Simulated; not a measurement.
**MnCO3 (Rhodochrosite): orbital moments and g values**

Wanted: g, the zero-field splitting and the hyperfine couplings of MnCO3 (Rhodochrosite).

Calculated with an electronic-structure code; DFT, PBE+U, plane-wave PAW, PAW set soft_2, collinear spin, scalar-relativistic.

### Step 1. Starting point

The structure is trigonal, space group R-3c (No. 167). The conventional cell has a = 4.773 Å, b = 4.773 Å, c = 15.642 Å, α = 90.00°, β = 90.00°, γ = 120.00°. Mn has 6 O at 2.19 Å nearest. Nearest to O lie 1 C at 1.29 Å and 2 Mn at 2.19 Å. Nearest to C lie 3 O at 1.29 Å. Farther neighbours and most contacts between anions are not listed.

The structure is an entry of the Crystallography Open Database.

The 2 Mn moments of the cell that is run start parallel. In a paramagnet exchange averages the ions' tensors into one line, which the cell's tensor stands for; it tells nothing where the spins pair up instead.

### Step 2. Parallel moments first

Parallel moments are the state that a strong field would give, and the simplest one in which the ions' g tensors add up.

Input file input.yaml:

```yaml
crystal:
  lattice:
    - [2.3865, 1.3778464174, 5.214]
    - [-2.3865, 1.3778464174, 5.214]
    - [0.0, -2.7556928348, 5.214]
  atoms:
    - { symbol: Mn, position: [0.5, 0.5, 0.5], spin: 5.0 }
    - { symbol: Mn, position: [0.0, 0.0, 0.0], spin: 5.0 }
    - { symbol: O, position: [0.0195, 0.75, 0.4805] }
    - { symbol: O, position: [0.75, 0.4805, 0.0195] }
    - { symbol: O, position: [0.4805, 0.0195, 0.75] }
    - { symbol: O, position: [0.9805, 0.25, 0.5195] }
    - { symbol: O, position: [0.25, 0.5195, 0.9805] }
    - { symbol: O, position: [0.5195, 0.9805, 0.25] }
    - { symbol: C, position: [0.75, 0.75, 0.75] }
    - { symbol: C, position: [0.25, 0.25, 0.25] }
magnetization:
  spin_polarized: true
kpoints:
  mp_grid: { grid: [5, 5, 5] }
scf:
  lower_state_search: "off"
  occupations: { method: fermi_dirac, width: 0.01 }
hamiltonian:
  xc: pbe
  hubbard: [{ species: Mn, l: d, u_eff: 4 }]
output:
  efg:
    contact_densities: true
    quadrupole_moments_barn: { Mn: 0.33, O: -0.02558 }
  forces: true
  eigenstates:
    nscf_kmesh: { grid: [5, 5, 5] }
    top_band: c44
    magnetocrystalline_anisotropy:
      directions:
# [... lines on directions and stored grids left out ...]
```

Run with:

```console
$ dft run input.yaml --threads 2 --pin off --max-ram 5120MiB --backend cpu --events-out ev --progress --plain --runs-dir out
```

Numbers of over 12 decimals in the logs are rounded to 6 here.

Output:

```text
[...]
Engine: dft, aarch64-unknown-linux-gnu
Pseudopotentials: kind: paw
Pseudopotential: Mn, paw, valence charge 15, recommended cutoff 420 eV (normal), Mn.paw
Pseudopotential: O, paw, valence charge 6, recommended cutoff 420 eV (normal), O.paw
Pseudopotential: C, paw, valence charge 4, recommended cutoff 420 eV (normal), C.paw
Functional definition: PBE
  parameter kappa = 0.804
  parameter beta = 0.066725
  exchange = pbe_x(kappa = kappa, mu = beta*pi^2/3)
  correlation = pbe_c(beta = beta)
Crystal: 10 atoms, lattice volume = 102.869 Å³
Basis set: ecut = 420 eV, 1979 PW (Γ), exchange–correlation on 80×80×80 points (8 copies of the dense FFT grid, shifted against one another)
Bands: 52, of which v1, the nominal top of the filled ones, is band 37 counted from 1 (36 counted from 0)
Symmetry: 12 space group operations
Space group: R-3c (ITA 167), of the structure as read, at distance tolerance 4.7e-5 Å
[...]
atom  10  C     -0.00000000    -0.00000000    -0.00000000
  max |Σ_I F_I| component: 5.55e-17 eV/Å
--- PAW observables at the nuclei: V_zz in 10²¹ V/m², potentials from the cell's mean, atoms counted from 1 ---
  atom   1  Mn V_zz =    -1.336175   η = 0.0000   by run symmetry: allowed   C_q = -10.6618 MHz
            electrostatic potential = -3027.363694 V   contact ρ = 87776.219719 e/Å³   contact ρ_s (e/Å³): all electrons -4.575507, valence +5.239831
  atom   2  Mn V_zz =    -1.336175   η = 0.0000   by run symmetry: allowed   C_q = -10.6618 MHz
            electrostatic potential = -3027.363694 V   contact ρ = 87776.219719 e/Å³   contact ρ_s (e/Å³): all electrons -4.575507, valence +5.239831
[...]
--- Band table (eV; the first three rows and the last of 38) ---
[...]
Occupation matrices written to <dir>
Error: eigenstates: no magnetocrystalline anisotropy is made: a magnetisation across the run's, or on a Hubbard shell a current within its spins, of those that the spin–orbit coupling raises, lowers the energy: the state is no minimum against it. The table stands
[key lines of the parts left out:]
SCF converged after 12 iterations
Magnetization: 10.0000 μB (42.0000 up, 32.0000 down)
Free energy (F): -11702.431495 eV
Fermi energy:    9.322061 eV
```

The job ended after 73 s (2 threads of Arm Neoverse V2, shared host; peak memory 0.62 GiB).

The cell carries 10.00 μB, but the spin-orbit pass declined: the parallel state is no minimum against a turn of the moments, as in an antiferromagnet. The run is repeated with a compensated pattern of the same cell; there g counts the ions' own orbital moments, each along its spin, and leaves out the ligands' share.

### Step 3. The main run

One collinear run gives the spin density, also at the nuclei; a second pass then couples the two spin channels by spin-orbit coupling for several directions of the moment, which gives orbital moments and direction energies. U = 4 eV on Mn is meant to offset the tendency of semilocal functionals to spread the spin.

input.yaml, as its differences from that of step 2:

```diff
@@ -7,3 +7,3 @@
     - { symbol: Mn, position: [0.5, 0.5, 0.5], spin: 5.0 }
-    - { symbol: Mn, position: [0.0, 0.0, 0.0], spin: 5.0 }
+    - { symbol: Mn, position: [0.0, 0.0, 0.0], spin: -5.0 }
     - { symbol: O, position: [0.0195, 0.75, 0.4805] }
```

Output:

```text
[...]
Crystal: 10 atoms, lattice volume = 102.869 Å³
Basis set: ecut = 420 eV, 1979 PW (Γ), exchange–correlation on 80×80×80 points (8 copies of the dense FFT grid, shifted against one another)
Bands: 52, of which v1, the nominal top of the filled ones, is band 37 counted from 1 (36 counted from 0)
Symmetry: 6 space group operations
[...]
k-points: 23 of 125
[...]
Starting moments: Σ|m| = 10 μB on 2 of 10 sites
Starting magnetic order: altermagnet, g-wave, bulk spin-momentum locking; spin-degenerate planes through Γ normal to [0 1 -1], [1 -1 0], [1 0 -1] of the run's lattice
[...]
SCF iter   1: F=—  HF=-11715.139607 eV  |F-HF|=—  |Δ(HF+E_count)|=         —  Δρ=1.51e-1 (↑1.51e-1 ↓1.51e-1)  dr2=9.54e1  dr2_m=2.04e0  M=0.000 μB ∫|m|=7.143 μB  β_m=0.30  ethr=3.10e-3  ⟨swp⟩=6.0  Hψ=8712  notcnv=0  defer=76
[...]
SCF iter  12: F=-11702.457210 eV  HF=-11702.457210 eV  |F-HF|=5.53e-9  |Δ(HF+E_count)|=   1.50e-7  Δρ=1.10e-6 (↑1.10e-6 ↓1.10e-6)  dr2=3.10e-9  dr2_m=2.57e-10  M=0.000 μB ∫|m|=9.736 μB  ethr=1.35e-10  ⟨swp⟩=14.7  Hψ=12728  notcnv=0
SCF 1 converged in 12 iterations: F = -11702.457210 eV  dr2 = 3.10e-9
[...]
NSCF: frozen V_eff on 23 k-points
Magnetocrystalline anisotropy: 0 of 23 k-points coupled
Magnetocrystalline anisotropy: 23 of 23 k-points coupled
SCF converged after 12 iterations
Magnetization: 0.0000 μB (37.0000 up, 37.0000 down)
Absolute magnetization: 9.7381 μB (∫|ρ↑−ρ↓|, with the PAW one-centre terms)
[...]
Per-site moments (μB) at R_I (Å): [(4.277461, 0.904491), (-4.277461, 0.904491), (-1.4571206573123583e-10, 0.530608), (-1.4571209626661843e-10, 0.530608), (-1.457122177133666e-10, 0.530608), (-1.457120805537855e-10, 0.530608), (-1.4571212330341163e-10, 0.530608), (-1.4571226643594497e-10, 0.530608), (1.5271823267491723e-9, 0.530608), (1.5271823357999658e-9, 0.530608)]
Free energy (F): -11702.457210 eV
[...]
Internal energy: -11702.457210 eV  (E = F + TS)
E sigma→0 (E₀):  -11702.457210 eV
Fermi energy:    9.120727 eV
[...]
--- Forces (eV/Å), atoms counted from 1 ---
  atom   1  Mn     0.00000000     0.00000000    -0.00000000
  atom   2  Mn    -0.00000000     0.00000000    -0.00000000
  atom   3  O      0.14246863     0.24676288     0.00000002
  atom   4  O      0.14246861    -0.24676289     0.00000002
  atom   5  O     -0.28493723     0.00000001     0.00000002
  atom   6  O     -0.14246863    -0.24676288    -0.00000002
  atom   7  O     -0.14246861     0.24676289    -0.00000002
  atom   8  O      0.28493723    -0.00000001    -0.00000002
  atom   9  C      0.00000000     0.00000000    -0.00000000
  atom  10  C     -0.00000000    -0.00000000     0.00000000
  max |Σ_I F_I| component: 1.24e-17 eV/Å
[...]
atom   1  Mn V_zz =    -1.343753   η = 0.0000   by run symmetry: allowed   C_q = -10.7223 MHz
[...]
atom   2  Mn V_zz =    -1.343753   η = 0.0000   by run symmetry: allowed   C_q = -10.7223 MHz
[...]
atom   7  O  V_zz =   +11.720435   η = 0.9710   by run symmetry: allowed   C_q = -7.2493 MHz
[...]
atom   8  O  V_zz =   +11.720435   η = 0.9710   by run symmetry: allowed   C_q = -7.2493 MHz
[...]
atom   9  C  V_zz =    +2.410834   η = 0.0000   by run symmetry: allowed
[...]
atom  10  C  V_zz =    +2.410834   η = 0.0000   by run symmetry: allowed
[...]
--- Band table (eV; the first three rows and the last of 46) ---
[...]
Occupation matrices written to <dir>
```

Elapsed: 78 s, on 2 threads; peak memory 0.61 GiB.

The moments cancel in the cell; S = 5/2 on each ion. Mn (atom 1) has 6 O at 2.19 Å round it and 4.28 μB in its sphere.

The spin-orbit pass by direction; the orbital moments are those of the ions, each taken along its own spin and added:

```
direction  energy (meV)  orbital moment (μB)  on atom 2 (μB)
  [1 0 0]        0.0000              -0.0002         -0.0001
  [0 1 0]        0.0000              -0.0002         -0.0001
  [0 0 1]       -0.0244              -0.0005         -0.0003
  [1 1 0]        0.0000              -0.0002         -0.0001
  [1 0 1]       -0.0121              -0.0004         -0.0002
  [0 1 1]       -0.0121              -0.0004         -0.0002
  [1 1 1]       -0.0080              -0.0003         -0.0001
```

With g(n) = 2.0023 + L(n)/S, L and S summed over the cell's ions (S = 5), fitted to a symmetric tensor and averaged over the point group, the principal values are:

g = 2.0023, isotropic.

The direction energies per ion, fitted to a tensor and divided by S(S − 1/2), give D = -591 MHz.

Isotropic hyperfine couplings from the spin density at the nuclei:

```csv
atom,nucleus,atoms with this value,A_iso (MHz)
1,⁵⁵Mn,2,-157.3
```

The ion's own value rests on core polarisation and comes out too small in this program at this level.

### Step 4. Cost against result

No level is known beforehand to be right for these quantities, so the functional, U, numerical settings and the datasets are varied. All functionals run on PAW datasets made for PBE.

Times are on 2 threads of Arm Neoverse V2, shared host.

```
                                       run   mesh  time    moment (μB)      g₁      g₂      g₃  D (MHz)  A_iso ⁵⁵Mn (MHz)
                             PBE+U Mn 4 eV  5×5×5  73 s           5.00       -       -       -        -            -149.7
               PBE+U Mn 4 eV, antiparallel  5×5×5  78 s  4.28 (sphere)  2.0022  2.0023  2.0023     -591            -157.3
                         PBE, antiparallel  5×5×5  78 s  4.17 (sphere)  2.0025  2.0026  2.0026     -826            -156.8
               PBE+U Mn 2 eV, antiparallel  5×5×5  81 s  4.24 (sphere)  2.0023  2.0024  2.0024     -649            -157.5
PBE+U Mn 4 eV, cutoff 350 eV, antiparallel  5×5×5  76 s  4.28 (sphere)  2.0022  2.0023  2.0023     -585            -157.6
            PBEsol+U Mn 4 eV, antiparallel  5×5×5  80 s  4.27 (sphere)  2.0022  2.0023  2.0023     -598            -159.4
 PBE+U Mn 4 eV, JTH datasets, antiparallel  5×5×5  98 s  4.28 (sphere)  2.0020  2.0021  2.0021     -629            -153.9
```

### Step 5. What goes wrong with a bad setting

One setting is now spoilt on purpose, to see whether the program objects and how far the results move.

input.yaml, as its differences from that of step 3:

```diff
@@ -33,3 +33,3 @@
     nscf_kmesh: { grid: [5, 5, 5] }
-    top_band: c44
+    top_band: c8
     magnetocrystalline_anisotropy:
```

Output:

```text
[...]
[... 10 set-up lines as in the run before ...]
Crystal: 10 atoms, lattice volume = 102.869 Å³
Basis set: ecut = 420 eV, 1979 PW (Γ), exchange–correlation on 80×80×80 points (8 copies of the dense FFT grid, shifted against one another)
Bands: 52, of which v1, the nominal top of the filled ones, is band 37 counted from 1 (36 counted from 0)
[... 1 set-up line as in the run before ...]
Space group: R-3 (ITA 148), of the structure as read, at distance tolerance 4.7e-5 Å
[...]
atom   1  Mn V_zz =    -1.343753   η = 0.0000   by run symmetry: allowed   C_q = -10.7223 MHz
            electrostatic potential = -3027.366265 V   contact ρ = 87776.140181 e/Å³   contact ρ_s (e/Å³): all electrons -4.805897, valence +4.996309
  atom   2  Mn V_zz =    -1.343753   η = 0.0000   by run symmetry: allowed   C_q = -10.7223 MHz
            electrostatic potential = -3027.366263 V   contact ρ = 87776.140180 e/Å³   contact ρ_s (e/Å³): all electrons +4.805897, valence -4.996309
[...]
atom  10  C  V_zz =    +2.410834   η = 0.0000   by run symmetry: allowed
            electrostatic potential = -410.587105 V   contact ρ = 867.172096 e/Å³   contact ρ_s (e/Å³): all electrons +0.000000, valence +0.000000
--- Band table (eV; the first three rows and the last of 46) ---
[...]
Occupation matrices written to <dir>
Error: eigenstates: no magnetocrystalline anisotropy is made: the bands end 4.1 eV over the Fermi level, and the spin–orbit coupling is known for bands that end 20 eV over it or higher: raise output.eigenstates.top_band. The table stands
[key lines of the parts left out:]
SCF converged after 12 iterations
Magnetization: 0.0000 μB (37.0000 up, 37.0000 down)
Free energy (F): -11702.457210 eV
Fermi energy:    9.120727 eV
```

Wall time 16 s (2 threads); peak memory 0.61 GiB.

The run ended with the error above. The fault: the empty bands end far under 20 eV over the Fermi level. The fix: ask for empty bands up to 20 eV above the Fermi level.

### Step 6. Summary of results

```json
{
  "spin": "S = 5/2 on Mn (as for Mn²⁺ high-spin d⁵), 6 O at 2.19 Å",
  "g": "2.0023 (mean; the three values lie within 0.0002)",
  "D": "-591 MHz",
  "A_iso on Mn, atom 1": "-157.3 MHz (⁵⁵Mn)"
}
```

**Reading.** As a paramagnet of local spins, MnCO3 (Rhodochrosite) has S = 5/2 on each ion and g = 2.0023 (mean; the three values lie within 0.0002), with D = -591 MHz (PBE+U Mn 4 eV); the run puts the contact coupling on Mn at -157 MHz. The shift from the free-electron value is small, as for a half-filled shell without orbital momentum. D < 0: the spin prefers the main axis. The mean g shift is +0.000 at U = 0 eV, +0.000 at U = 2 eV and -0.000 at U = 4 eV. The run with cutoff 350 eV moves g by less than 0.0001. Over the levels the principal g values move by up to 0.0004. Other datasets (JTH, at their own cutoff of 1380 eV) move it by 0.0002. Over the levels whose D holds up it spans -826 MHz to -591 MHz. The ion's coupling is -150 MHz with parallel and -157 MHz with antiparallel moments. The difference is the field sent by the neighbours, and the disordered paramagnet lies between. Orbital moments are counted in the atomic spheres alone. The contact coupling of a d ion comes from core polarisation, which the runs underestimate, at times by more than half, by the functional and perhaps by the program's treatment of the core; the orbital part of the hyperfine coupling isn't included. In a concentrated magnet the direction energies also hold anisotropic exchange, and the dipolar anisotropy, which can be as large as this, is left out, so the crystal's easy axis can differ.

[Logs are printed without paths, hosts, clocks, repeated set-up lines and the standing remarks that a program may print on its own settings, such as how far it seeks lower states.]

[Hosts, paths, dates, database ids (printed as entryN), source tags and the programs' standing remarks are cut or masked in the printed files.]

[A later check with an all-electron program, on Mn²⁺ in one crystal, gave about the same coupling, so for Mn the shortfall against experiment is probably not the program's treatment of the core; other ions were not checked so.]
